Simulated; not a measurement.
# V_Ge in ThGeO4 (I4_1/amd), charge −2, part 2 of 2

How does the lattice of ThGeO4 (I4_1/amd) respond to V_Ge at charge −2, and which states lie at the filling edge? The model is a cell of 48 host atoms with 1 Ge taken out.

Plane-wave PAW DFT, PBEsol; relaxation and single points of a defect supercell at fixed charge in a uniform background.

So far: The structure; Relaxation, PBEsol.

## Step 3: Levels and charges at this geometry

Level of this step: plane-wave PAW DFT, PBEsol; single point of a charged defect supercell on the structure relaxed with PBEsol.

The relaxed structure is kept and the sampling changed to a 2×2×2 shifted mesh. This run also reports how far each state near the gap is spread, and the spin density at the nuclei.

The sampling is now a 2×2×2 shifted mesh.

The input, qm2_M2.point/input.yaml:

```yaml
crystal:
  checkpoint: "../qm2_M2.relax.run"
  host: checkpoint
total_charge: -2
basis:
  ecutwfc: 420
  xc_grid: 2
hamiltonian:
  xc: pbesol
kpoints:
  mp_grid: { grid: [2, 2, 2], shift: [0.5, 0.5, 0.5] }
magnetization:
  spin_polarized: true
  initial_magnetization: 2
  spin_locking: { lock_magnetization: hard }
scf:
  occupations: { method: fermi_dirac, width: 0.01 }
  max_iter: 60
output:
  forces: true
  eigenvalues: true
  charged_corrections:
    epsilon: [3.93, 3.93, 4.27]
    static_epsilon: [14.55, 14.55, 13.71]
    defect_position: [0.5, 0.5, 0.5]
  eigenstates: { localisation: true }
  populations: true
  efg: {}
checkpoint:
  read: "../qm2_M2.relax.run"
  write: "../qm2_M2.point.run"
  compress: false
  write_wavefunctions: false
  write_every: 100000
```

The run is started by

```bash
$ dft run input.yaml --threads 4 --pin off --max-ram 7536MiB --backend cpu --events-out ev --progress --plain --runs-dir out
```

Numbers of over 12 decimals in the logs are rounded to 6 here.

Output:

```text
[...]
crystal.checkpoint: the structure is that of <dir>, a `relax` run, at its step 7: its result, under pbesol at a charge of -2 e; 47 atoms read, 0 with a starting moment; crystal.structure_sha256 for this input is
Th: projections on atomic orbitals take those of the free atom [Xe 4f14 5d10] 5f0 6s2 6p6 6d2 7s2, of charge +0.00 (hamiltonian.pseudopotentials.projection_atoms); [...]
Th: output.efg is read without spin–orbit coupling, which moves field gradients at and beside such atoms by some per cent and up to a factor of two; PAW files take it under magnetization.noncollinear and magnetization.spin_orbit
[...]
Crystal: 47 atoms, lattice volume = 684.155 Å³
Basis set: ecut = 420 eV, 13357 PW (Γ), exchange–correlation on 144×144×144 points (8 copies of the dense FFT grid, shifted against one another)
Bands: 242, of which v1, the nominal top of the filled ones, is band 194 counted from 1 (193 counted from 0)
Symmetry: 1 space group operations
[...]
k-points: 4 of 8 (time reversal used)
[...]
Starting moments: Σ|m| = 2 μB on 47 of 47 sites; this step starts from the density that it was given
[...]
SCF iter  11: F=-152197.716243 eV  HF=-152197.716243 eV  |F-HF|=1.16e-8  |Δ(HF+E_count)|=  1.75e-10  Δρ=1.12e-6 (↑4.98e-7 ↓1.12e-6)  dr2=1.69e-8  dr2_m=1.44e-9  M=2.000 μB ∫|m|=2.194 μB  ethr=1.18e-11  ⟨swp⟩=3.0  Hψ=4250  notcnv=0
SCF 1 converged in 11 iterations: F = -152197.716243 eV  dr2 = 1.69e-8
[...]
SCF converged after 11 iterations
Stability checked in part: among states of this total moment the steps that led to this state did not find it unstable. No probe was made; neither looks for a lower state of another moment (fixed_total_moment; see scf.lower_state_search)
Magnetization: 2.0000 μB (195.0000 up, 193.0000 down)
Absolute magnetization: 2.2004 μB (∫|ρ↑−ρ↓|, with the PAW one-centre terms)
[...]
Per-site moments (μB) at R_I (Å): [(1.5917132882613425e-5, 0.958834), (-0.00212702, 0.946350), (2.6331907366860466e-5, 0.958816), [... 44 left out ...]
Free energy (F): -152197.716243 eV
[...]
Internal energy: -152197.716243 eV  (E = F + TS)
E sigma→0 (E₀):  -152197.716243 eV
Entropy (-TS):   -0.000000 eV (-0.000 meV/atom)
Fermi energy:    7.646972 (↑ 9.445900, ↓ 7.646972) eV
[...]
--- Forces (eV/Å), atoms counted from 1 ---
  atom   1  Th    -0.00049640    -0.00252467     0.00159886
  atom   2  Th     0.00027115     0.00361284    -0.07656805
  [... 1 atom left out ...]
  atom   4  Th     0.00330030    -0.00123943     0.06870823
  [... 13 atoms left out ...]
  atom  18  O     -0.00151584    -0.03608496    -0.01020154
  [... 1 atom left out ...]
  atom  20  O     -0.00846396    -0.00148375    -0.00978268
  [... 4 atoms left out ...]
  atom  25  O      0.00663496    -0.00063422    -0.01151759
  [... 3 atoms left out ...]
  atom  29  O     -0.00171487     0.03762597    -0.01299085
  [... 3 atoms left out ...]
  atom  33  O     -0.03619689     0.00062653     0.01414112
  [... 5 atoms left out ...]
  atom  39  O      0.00140556    -0.00296460     0.01080725
  [... 2 atoms left out ...]
  atom  42  O     -0.00049241     0.00901814     0.01274835
  [... 3 atoms left out ...]
  atom  46  O      0.03925942     0.00078169     0.01364036
  [... 1 atom left out ...]
  max |Σ_I F_I| component: 6.19e-5 eV/Å
--- PAW observables at the nuclei: V_zz in 10²¹ V/m², potentials from the cell's mean, atoms counted from 1 ---
  [... 2 lines on atoms farther from the defect left out ...]
  atom   2  Th V_zz =   -15.276596   η = 0.6484   by run symmetry: allowed
            electrostatic potential = -20414.825711 V   contact ρ = 31035307.275475 e/Å³   contact ρ_s (e/Å³): all electrons -0.745575, valence -0.821621
  [... 2 lines on atoms farther from the defect left out ...]
  atom   4  Th V_zz =   -15.358828   η = 0.6450   by run symmetry: allowed
[...]
atom  18  O  V_zz =    +8.715153   η = 0.1231   by run symmetry: allowed
[...]
atom  20  O  V_zz =    +8.233158   η = 0.2027   by run symmetry: allowed
[...]
atom  25  O  V_zz =    +8.233405   η = 0.2023   by run symmetry: allowed
[...]
atom  29  O  V_zz =    +8.729082   η = 0.1214   by run symmetry: allowed
[...]
atom  33  O  V_zz =    +8.736014   η = 0.1211   by run symmetry: allowed
[...]
atom  39  O  V_zz =    +8.236944   η = 0.2030   by run symmetry: allowed
[...]
atom  42  O  V_zz =    +8.231605   η = 0.2036   by run symmetry: allowed
[...]
atom  46  O  V_zz =    +8.726719   η = 0.1226   by run symmetry: allowed
[...]
F Makov-Payne    = n/a  (the rows are of the electrons' constant alone; dft place-levels tells what screens the charge)
[...]
--- Band table (eV; the first three rows and the last of 8) ---
[...]
[... further k-points left out ...]
--- Löwdin populations: 47 sites ---
  site symbol       q [e]    m [muB]
     0     Th     10.8875    -0.0004
     1     Th     10.9253    -0.0264
  [... 1 atom left out ...]
     3     Th     10.9252    -0.0264
  [... 13 atoms left out ...]
    17      O      6.3896     0.3458
  [... 1 atom left out ...]
    19      O      6.6194     0.0323
  [... 4 atoms left out ...]
    24      O      6.6196     0.0321
  [... 3 atoms left out ...]
    28      O      6.3895     0.3464
  [... 3 atoms left out ...]
    32      O      6.3896     0.3467
  [... 5 atoms left out ...]
    38      O      6.6195     0.0323
  [... 2 atoms left out ...]
    41      O      6.6196     0.0323
  [... 3 atoms left out ...]
    45      O      6.3895     0.3462
  [... 1 atom left out ...]
  spilling = 0.004027 (of n_electrons = 388.000000)
```

It took 2.3 min on 4 threads of Arm Neoverse V1, shared host; peak memory 3.6 GiB.

Under PBEsol at a 2×2×2 shifted mesh the largest force component on this structure is 0.16 eV/Å, so it isn't at rest in these settings.

From eigenstates.tsv, first k-point; energies on the run's zero. The participation number counts the atoms that a state is spread over, of 47; bands count from 0.

```
spin  band  energy (eV)  occupation  participation  largest share on  share
down   187        7.151        1.00           14.5               O29   0.13
down   188        7.185        1.00           13.6               O18   0.15
down   189        7.229        1.00           10.1               O46   0.18
down   190        7.246        1.00           14.1               O33   0.14
down   191        7.401        1.00            8.6               O33   0.19
down   192        7.494        1.00           14.0               O33   0.12
down   193        7.805        0.00            9.7               O29   0.16
down   194        7.841        0.00            9.8               O46   0.16
down   195       11.548        0.00           41.9              Ge15   0.04
down   196       12.233        0.00           21.3               Th1   0.14
down   197       12.275        0.00           14.5               Th3   0.20
  up   189        7.034        1.00           22.5               O35   0.07
  up   190        7.065        1.00           13.7               O46   0.14
  up   191        7.167        1.00           12.6               O18   0.14
  up   192        7.230        1.00           17.0               O33   0.11
  up   193        7.317        1.00           18.7               O29   0.10
  up   194        7.340        1.00           18.8               O33   0.09
  up   195       11.536        0.00           42.1              Ge15   0.04
  up   196       12.220        0.00           22.7               Th1   0.13
  up   197       12.267        0.00           14.4               Th3   0.20
  up   198       12.419        0.00           15.8               Th3   0.15
  up   199       12.489        0.00           13.0               Th1   0.22
```

Under PBEsol at the first k-point of a 2×2×2 shifted mesh, the highest filled state is spin down, spread over 14 of 47 atoms, and the lowest empty one, 0.31 eV above it, is spin down, spread over 10 of 47 atoms.

Valence electrons by atom (Löwdin), nearest atoms first, with the excess over far atoms of the same element, which can also hold differences between inequivalent host sites (the log counts sites from 0):

| atom | distance from the centre (Å) | electrons | excess |
| --- | --- | --- | --- |
| O18 | 1.95 | 6.390 | -0.246 |
| O29 | 1.95 | 6.389 | -0.246 |
| O46 | 1.95 | 6.390 | -0.246 |
| O33 | 1.96 | 6.390 | -0.246 |
| Th2 | 3.16 | 10.925 | 0.038 |
| Th4 | 3.17 | 10.925 | 0.038 |
| O25 | 3.64 | 6.620 | -0.016 |
| O20 | 3.64 | 6.619 | -0.016 |

The largest moments in the atoms' spheres: O33 0.32, O29 0.32, O46 0.32, O18 0.32, O16 0.05, O44 0.05 μB.

Isotropic hyperfine couplings from the contact spin densities (Fermi contact term with core polarisation, no dipolar part), the largest:

| atom | isotope | distance from the centre (Å) | contact spin density (e/Å³) | A (MHz) |
| --- | --- | --- | --- | --- |
| Th8 | 229Th | 3.90 | 3.49 | 37.2 |
| Th7 | 229Th | 3.89 | 3.47 | 37.0 |
| Th5 | 229Th | 3.90 | 3.47 | 37.0 |
| Th6 | 229Th | 3.90 | 3.47 | 37.0 |
| O33 | 17O | 1.96 | 0.184 | -8.3 |
| O29 | 17O | 1.95 | 0.184 | -8.2 |
| O46 | 17O | 1.95 | 0.183 | -8.2 |
| O18 | 17O | 1.95 | 0.183 | -8.2 |
| Th4 | 229Th | 3.17 | -0.748 | -8.0 |
| Th2 | 229Th | 3.16 | -0.746 | -8.0 |

From the caveats of place-levels on the PBEsol run of this state at a 2×2×2 shifted mesh, each cut to its opening words:

- charge −2 (2 μB): it parts from the run at its places by a charge that spreads by about 3.9 Å along one vector (1.4 Å or more is wide), by its potential at epsilon [3.93, 3.93, [...]
- charge −2 (2 μB): its alignment with the host at atomic sites is doubtful: the cell is too small to show whether the defect's potential has decayed: take a larger one

## Step 4: Outcome

```
charge                                                                 : −2
total moment                                                           : 2.00 μB, locked in the input
energy gained in the first finished relaxation of this state as set up : 3.14 eV, from the randomly displaced start
largest displacement from the ideal sites                              : 0.21 Å
atoms nearest to the centre                                            : O 1.95, O 1.95, O 1.95, O 1.96, Th 3.16, Th 3.17 Å
highest filled state at the first k-point                              : spin down, spread over 14 of 47 atoms
lowest empty state at the first k-point                                : 0.31 eV above it, spin down, spread over 10 of 47 atoms
largest moment in an atom's sphere                                     : 0.32 μB on O33; 3 others come within a tenth of that
```

What this shows: At charge −2 the cell relaxes by 3.14 eV from its start (a figure that depends in part on that start) in its first finished relaxation; after the last one (PBEsol) atoms stand up to 0.21 Å from the ideal sites; at the first k-point the highest filled state is spread over 14 of 47 atoms and the lowest empty one lies 0.31 eV above it. place-levels (PBEsol) holds charge −2 at 2 μB (lowest) and 0 μB (0.35 eV over the lowest), and puts (−1/−2) at 0.48 eV and (−2/−3) at 0.94 eV above the valence top, with a gap of 3.90 eV. The energy fell by 3.137 eV from the randomly displaced start; against the sites as typed, O29 ends farthest off, by 0.21 Å, once the mean shift is taken out. Against a neutral run at the same places, place-levels reads the difference in charge as wide (3.89 Å where it is widest against the cell, wide from 1.40 Å); the carrier so read can be that of either run. Limits: PBEsol makes the gap too small and tends to spread out bound carriers; spin–orbit coupling, which can matter with heavy atoms, is left out; force components of up to 0.16 eV/Å remain in a run at the final settings.

[Logs are printed without paths, hosts, clocks, repeated set-up lines and the standing remarks that a program may print on its own settings, such as how far it seeks lower states.]

[Hosts, paths, dates, database ids (printed as entryN), source tags and the programs' standing remarks are cut or masked in the printed files.]

[A defect's name tells the site on which it was built; relaxed atoms can leave that site.]

[For some hosts the program warned that the k-mesh of the response run may be too coarse for force constants and the static dielectric constant; such warnings are not shown here.]
